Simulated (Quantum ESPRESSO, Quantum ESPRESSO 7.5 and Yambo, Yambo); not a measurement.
**TePb (Fm-3m): G0W0 on several meshes in Yambo**

How does the mesh move the gap of TePb (Fm-3m)?

Program: Quantum ESPRESSO 7.5 and Yambo 5.3.0. Level of theory: PBE and many-body steps on it, plane waves. Results are calculated unless marked as measured.

## 1. Starting point

It takes space group Fm-3m (No. 225, cubic). Conventional cell: a = 6.462 Å, b = 6.462 Å, c = 6.462 Å, α = 90.00°, β = 90.00°, γ = 90.00°. Te has 6 Pb at 3.23 Å nearest. Nearest to Pb lie 6 Te at 3.23 Å. Farther neighbours and most contacts between anions are not listed.

As a file:

```cif
data_structure
_symmetry_space_group_name_H-M 'Fm-3m'
_symmetry_Int_Tables_number 225
_cell_length_a 6.4620
_cell_length_b 6.4620
_cell_length_c 6.4620
_cell_angle_alpha 90.000
_cell_angle_beta 90.000
_cell_angle_gamma 90.000
_cell_volume 269.84
loop_
_atom_site_label
_atom_site_type_symbol
_atom_site_symmetry_multiplicity
_atom_site_Wyckoff_symbol
_atom_site_fract_x
_atom_site_fract_y
_atom_site_fract_z
_atom_site_occupancy
Te1 Te 4 b 0.50000 0.00000 0.00000 1
Pb1 Pb 4 a 0.00000 0.00000 0.00000 1
```

The cell and positions come from the Crystallography Open Database and are kept as given unless a step says otherwise. Spin-orbit coupling is left out unless a step names it.

## 2. Empty states on the mesh, 2×2×2 mesh, 94 bands

This step: Quantum ESPRESSO 7.5; DFT, PBE, plane waves, norm-conserving pseudopotentials.

The sums over transitions need many empty states on a uniform mesh; this step solves for them.

pw.in

```
&control
  calculation = 'nscf'
  prefix = 'x'
  outdir = 'o'
  pseudo_dir = 'pseudo'
/
&system
  ibrav = 0
  nat = 2
  ntyp = 2
  ecutwfc = 88.0
  nbnd = 94
  force_symmorphic = .true.
/
&electrons
  conv_thr = 1e-9
  electron_maxstep = 80
  diago_full_acc = .true.
  diago_thr_init = 5e-6
/
ATOMIC_SPECIES
  Te 127.6 Te.upf
  Pb 207.2 Pb.upf
CELL_PARAMETERS angstrom
  -0.0000000000 3.2310000000 3.2310000000
  3.2310000000 0.0000000000 3.2310000000
  3.2310000000 3.2310000000 0.0000000000
ATOMIC_POSITIONS crystal
  Te 0.5000000000 0.5000000000 0.5000000000
  Pb 0.0000000000 0.0000000000 0.0000000000
K_POINTS automatic
  2 2 2 0 0 0
```

Command:

```
OMP_NUM_THREADS=1 mpirun -n 4 pw.x -nk 4 -in pw.in > pw.out
```

Output:

```text
Program PWSCF v.7.5 starts

     This program is part of the open-source Quantum ESPRESSO suite
     for quantum simulation of materials; please cite
         "P. Giannozzi et al., J. Phys.:Condens. Matter 21 395502 (2009);
         "P. Giannozzi et al., J. Phys.:Condens. Matter 29 465901 (2017);
         "P. Giannozzi et al., J. Chem. Phys. 152 154105 (2020);
     in publications or presentations arising from this work. More details at

     Atomic positions and unit cell read from directory:
     o/x.save/

     Message from routine setup:
[...]
k =-0.7071 0.0000 0.0000 (  6346 PWs)   bands (ev):

  -148.2927-129.0558 -98.3157 -98.3157 -98.3157 -70.7414 -70.7414 -70.7414
[...]
51.0116  52.2739  52.2739  52.6442  52.6640  52.6640  53.8225  55.1281
    55.1281  55.2673  55.4061  55.4088  55.6657  56.0299  56.0299  56.1085
    56.5975  60.0327  60.0327  61.1382  61.3287  61.4003

     highest occupied, lowest unoccupied level (ev):    10.5849   11.3227

     XML data file, pseudopotentials, collected wavefunctions

=------------------------------------------------------------------------------=
   JOB DONE.
=------------------------------------------------------------------------------=
```

Wall time 7.9 s (4 MPI ranks of Arm Neoverse V1, shared host); peak memory 0.39 GiB.

Numbers from this step:

```yaml
gap: 0.7378 eV
k_of_the_valence_top: 0, 0, -0.5
k_of_the_conduction_bottom: 0, 0, -0.5
least_direct_gap: 0.7378 eV
k_points_computed: 3
lowest_point_of_the_top_converged_band_above_the_valence_top: 50.6654 eV
```

On this mesh the gap is 0.738 eV.

The density comes from a self-consistent run that is not shown.

## 3. Conversion and set-up

This step: Yambo 5.3.0; conversion and set-up on PBE, plane waves, norm-conserving pseudopotentials.

The states are converted to the many-body program's format and the q mesh is built.

Command:

```
(cd o/x.save; p2y > p2y.log; mv SAVE ../..); yambo > setup.log
```

Output:

```text
 Yambo, version 5.3.0

 [02] CORE Variables Setup
 =========================

  [02.01] Unit cells
  ==================

  Cell kind             :  FCC
  Atoms in the cell     :  Te  Pb
  number of Te atoms    :  1
  number of Pb atoms    :  1

  List of atomic masses
  Mass of Te    :  127.6000
  Mass of Pb    :  207.2000

  List of atomic coordinates    : [cc]
  Te1       :  6.105705  6.105705  6.105705  order 1
  Pb1       :  0.000000  0.000000  0.000000  order 2

  Alat factors          :  6.105705  6.105705  6.105705 [a.u.]
  Direct lattice volume :  455.2369 [a.u.]
[...]
0.000000  0.000000  0.000000  0.000000  0.000000  0.000000  0.000000  0.000000

 [03] Transferred momenta grid and indexing
 ==========================================

 IBZ Q-points                                      :  3
 BZ  Q-points                                      :   8

 K/Q-points units:
 rlu = crystal or reduced units; cc = cartesian coordinates; iku = interal k-units

 Q [1]          [rlu]:  0.000000  0.000000  0.000000
 Q [2]          [rlu]: -0.25308E-17 -0.25308E-17 -0.50000
 Q [3]          [rlu]: -0.14476E-16 -0.50000     -0.50000

  [03.01] X indexes
  =================

   [03.01.01] Sigma indexes
   ========================

 [06] Game Over & Game summary
```

## 4. 2×2×2

G0W0 replaces the xc potential by the self-energy, built once from these orbitals. Only a window of levels is corrected, while the sums run over the empty bands that the input names.

This step: G0W0 on PBE, plane waves, norm-conserving pseudopotentials.

gw13.in

```
HF_and_locXC
gw0
dyson
ppa
em1d
rim_cut
RandQpts= 1000000
RandGvec= 1 RL
EXXRLvcs= 88 Ry
VXCRLvcs= 352 Ry
Chimod= "HARTREE"
% BndsRnXp
 1 | 94 |
%
NGsBlkXp= 11 Ry
% LongDrXp
 1 | 1 | 1 |
%
% GbndRnge
 1 | 94 |
%
DysSolver= "n"
ExtendOut
PPAPntXp= 27.21138 eV
% QPkrange
 2 | 2 | 22 | 25 |
 1 | 1 | 22 | 25 |
%
```

Command:

```
OMP_NUM_THREADS=1 mpirun -n 4 yambo -F gw13.in -J gw13 -C gw13 > gw13.log
```

Output:

```text
 Yambo, version 5.3.0

 [02] CORE Variables Setup
 =========================

  [... cell, symmetries and grids as in the set-up ...]

  [02.05] Energies & Occupations
  ==============================

  [X] === General ===
  [X] Electronic Temperature                        :  0.000000  0.000000 [eV K]
  [X] Bosonic    Temperature                        :  0.000000  0.000000 [eV K]
  [X] Finite Temperature mode                       : no
  [X] El. density                                   :  0.68189E+24 [cm-3]
  [X] Fermi Level                                   :  10.58492 [eV]

  [X] === Gaps and Widths ===
  [X] Conduction Band Min                           :  0.737770 [eV]
  [X] Valence Band Max                              :  0.000000 [eV]
  [X] Filled Bands                                  :  23
  [X] Empty Bands                                   :   24   94
  [X] Direct Gap                                    :  0.737770 [eV]
  [X] Direct Gap localized at k                     :  2
  [X] Indirect Gap                                  :  0.737770 [eV]
  [X] Indirect Gap between kpts                     :  2  2
  [X] Last valence band width                       :  2.797112 [eV]
  [X] 1st conduction band width                     :  3.341498 [eV]

 [03] Transferred momenta grid and indexing
 ==========================================

 IBZ Q-points                                      :  3
 BZ  Q-points                                      :   8

 K/Q-points units:
 rlu = crystal or reduced units; cc = cartesian coordinates; iku = interal k-units

 Q [1]          [rlu]:  0.000000  0.000000  0.000000
 Q [2]          [rlu]: -0.25308E-17 -0.25308E-17 -0.50000
 Q [3]          [rlu]: -0.14476E-16 -0.50000     -0.50000

 [04] Coloumb potential Random Integration (RIM)
 ===============================================

  [04.01] RIM initialization
  ==========================

  * Diagonal components only detected *

  8 x (sBL volume)        :  0.544882 [a.u.]
  sBZ random points       :  1000000
  Points outside the sBZ  :   7996195
  RL volume               :  0.544882 [a.u.]
  Integrated volume       :  0.545141 [a.u.]

  [04.02] RIM integrals
  =====================

  Gamma point sphere radius             :  0.148156 [a.u.]
  Points outside the sphere             :   799659
  [Int_sBZ(q=0) 1/q^2]*(Vol_sBZ)^(-1/3) =:  7.764404
                                 should be <:  7.795600

  Summary of Coulomb integrals for non-metallic bands |Q|[au] RIM/Bare

  Q [1] 0.100000E-4 0.995998 * Q [2] 0.445599 1.063913
  Q [3] 0.514534 1.063520

 [05] Dipoles
 ============

  [05.01] Setup: observables and procedures
  =========================================

  [WARNING] [x,Vnl] slows the Dipoles computation. To neglect it rename the ns.kb_pp file

 [06] Dynamic Dielectric Matrix (PPA)
 ====================================

 [WR./gw13//ndb.pp]--------------------------------------------------------------
  Brillouin Zone Q/K grids (IBZ/BZ)                :   3   8   3   8
  RL vectors                                       :   7391 [WF]
  Coulomb cutoff potential                         : none
  Electronic Temperature                           :  0.000000 [K]
  Bosonic    Temperature                           :  0.000000 [K]
  PPA    diel. fun.  energies                      : Perdew, Burke & Ernzerhof(X)+Perdew, Burke & Ernzerhof(C)
  wavefunctions                                    : Perdew, Burke & Ernzerhof(X)+Perdew, Burke & Ernzerhof(C)
  Global Gauge                                     : length
  X matrix size                                    :  307
  X band range                                     :    1   94
  X e/h energy range                               : -1.000000 -1.000000 [eV]
  X Time ordering                                  : R
  X Hxc Kernel                                     : HARTREE
  X Drude frequency                                :  0.000000  0.000000
  X poles                                          :  100.0000 [o/o]
  RL vectors in the sum                            :   7391
  [r,Vnl] included                                 : yes
  Field direction                                  :  0.577350E-5  0.577350E-5  0.577350E-5
  BZ energy Double Grid                            : no
  BZ energy DbGd points                            : 0
  BZ Q point size factor                           : -1.000000
  X Optical Averaged directions                    : none

 [07] Local Exchange-Correlation + Non-Local Fock
 ================================================

 [VXC] Plane waves :   50701
 [EXS] Plane waves :   6423

 QP @ state[ 1 ] K range:  1  2
 QP @ state[ 1 ] b range:  22  25

 [xc] Functional : Perdew, Burke & Ernzerhof(X)+Perdew, Burke & Ernzerhof(C)
 [xc] LIBXC used to calculate xc functional
  PP Number of Atomic Species                      :  2
  NLCC RL compoments                               :   50701
  PP Number of Atomic Species                      :  2
  NLCC RL compoments                               :   50701

 [xc] E_xc :  -36.41737 [Ha]
      E_xc :  -72.83473 [Ry]

  Local XC kind (lXC) : Perdew, Burke & Ernzerhof(X)+Perdew, Burke & Ernzerhof(C)
  Non-Local XC kind (nlXC) : Hartree-Fock

  Corrections @ K [1] :  [eV]
 <22|nlXC|22> = -14.61203 -0.95197E-19 <22|lXC|22> = -12.40771  0.94408E-16
 <23|nlXC|23> = -14.61203  0.11835E-16 <23|lXC|23> = -12.40771 -0.37763E-15
 <24|nlXC|24> = -6.725651 -0.13181E-18 <24|lXC|24> = -11.47907  0.18882E-15
 <25|nlXC|25> = -6.725650  0.37181E-17 <25|lXC|25> = -11.47906  0.18882E-15

  Corrections @ K [2] :  [eV]
 <22|nlXC|22> = -15.07728  0.65416E-17 <22|lXC|22> = -12.82332 -0.47204E-16
 <23|nlXC|23> = -14.45061 -0.56224E-17 <23|lXC|23> = -13.06873 -0.61956E-16
 <24|nlXC|24> = -6.158351  0.79194E-17 <24|lXC|24> = -10.15298 -0.94408E-16
 <25|nlXC|25> = -6.532593  0.27362E-17 <25|lXC|25> = -10.48487  0.28323E-15

 [08] Dyson equation: Newton solver
 ==================================

  [08.01] G0W0 (W PPA)
  ====================

  [  GW  ] Bands range     :    1   94
  [GW/PPA] G damping       :  0.100000 [eV]

  QP @ state[ 1 ] K range:  1  2
  QP @ state[ 1 ] b range:  22  25

   Sc/G bands                                       :    1   94
   Sc/G damping                                     :  0.100000 ev
   Sc bands terminator                              : no
   Sx RL components                                 :   6423

   QP @ state[ 1 ] K range                          :  1  2
   QP @ state[ 1 ] b range                          :  22  25
   GF energies kind                                 : Perdew, Burke & Ernzerhof(X)+Perdew, Burke & Ernzerhof(C)
   GF WF`s kind                                     : Perdew, Burke & Ernzerhof(X)+Perdew, Burke & Ernzerhof(C)
   Xs energies kind                                 : Perdew, Burke & Ernzerhof(X)+Perdew, Burke & Ernzerhof(C)
   Xs WF`s kind                                     : Perdew, Burke & Ernzerhof(X)+Perdew, Burke & Ernzerhof(C)

 [11] Game Over & Game summary
```

This step gave:

```
G0W0 gap on the points computed              : 1.005 eV
starting gap on the mesh                     : 0.7378 eV
k of the valence top                         : 0, 0, -0.5
k of the conduction bottom                   : 0, 0, -0.5
least direct G0W0 gap on the computed points : 1.005 eV
Z at the valence top                         : 0.8205
Z at the conduction bottom                   : 0.8288
```

The gap on the mesh goes from 0.74 eV to 1.01 eV, a correction of +0.27 eV.

## 5. Empty states on the mesh, 6×6×6 mesh, 94 bands

This step: Quantum ESPRESSO 7.5; DFT, PBE, plane waves, norm-conserving pseudopotentials.

pw.in, as its differences from that of step 2:

```diff
@@ -31,2 +31,2 @@
 K_POINTS automatic
-  2 2 2 0 0 0
+  6 6 6 0 0 0
```

Command:

```
OMP_NUM_THREADS=1 mpirun -n 4 pw.x -nk 4 -in pw.in > pw.out
```

Output:

```text
[banner, memory and clock lines left out]
Program PWSCF v.7.5 starts

     Atomic positions and unit cell read from directory:
     o/x.save/

     Message from routine setup:
     using ibrav=0 with symmetry is DISCOURAGED, use correct ibrav instead

     G-vector sticks info

     bravais-lattice index     =            0
     lattice parameter (alat)  =       8.6348  a.u.
     unit-cell volume          =     455.2369 (a.u.)^3
     number of atoms/cell      =            2
     number of atomic types    =            2
     number of electrons       =        46.00
[...]
58.7142  58.7142  60.7948  60.7948  63.0465  63.1919

          k = 0.2357 0.2357-0.2357 (  6345 PWs)   bands (ev):

  -148.2927-129.0558 -98.3157 -98.3157 -98.3157 -70.7414 -70.7414 -70.7414
[...]
49.0999  50.7206  50.8755  51.5007  51.5007  53.5345  53.5345  54.0786
    54.2301  54.2301  55.8178  55.8178  56.0693  56.9738  57.0492  57.4700
    57.4700  59.0236  59.0236  59.4643  61.5615  62.1901

          k =-0.3536-0.3536 0.3536 (  6322 PWs)   bands (ev):

     [... further k-points ...]

     highest occupied, lowest unoccupied level (ev):    10.5849   11.3227

     XML data file, pseudopotentials, collected wavefunctions
```

Run time: 30 s. Hardware: 4 MPI ranks; peak memory 0.44 GiB; 2 min of CPU time.

Numbers from this step:

```
gap                                                           : 0.7378 eV
k of the valence top                                          : 0, 0, -0.5
k of the conduction bottom                                    : 0, 0, -0.5
least direct gap                                              : 0.7378 eV
k points computed                                             : 16
lowest point of the top converged band, above the valence top : 50.3306 eV
```

On this mesh the gap is 0.738 eV.

(Continued in part 2 of 2.)

[Paths, hosts, dates, memory and timing lines, banners, echoed tables and standing remarks are left out of the program output.]

[Logs are printed without paths, hosts, clocks, repeated set-up lines and the standing remarks that a program may print on its own settings, such as how far it seeks lower states.]

[Runs of the session that timed out or met a known fault of the program may be left out.]

[Hosts, paths, dates, database ids (printed as entryN), source tags and the programs' standing remarks are cut or masked in the printed files.]
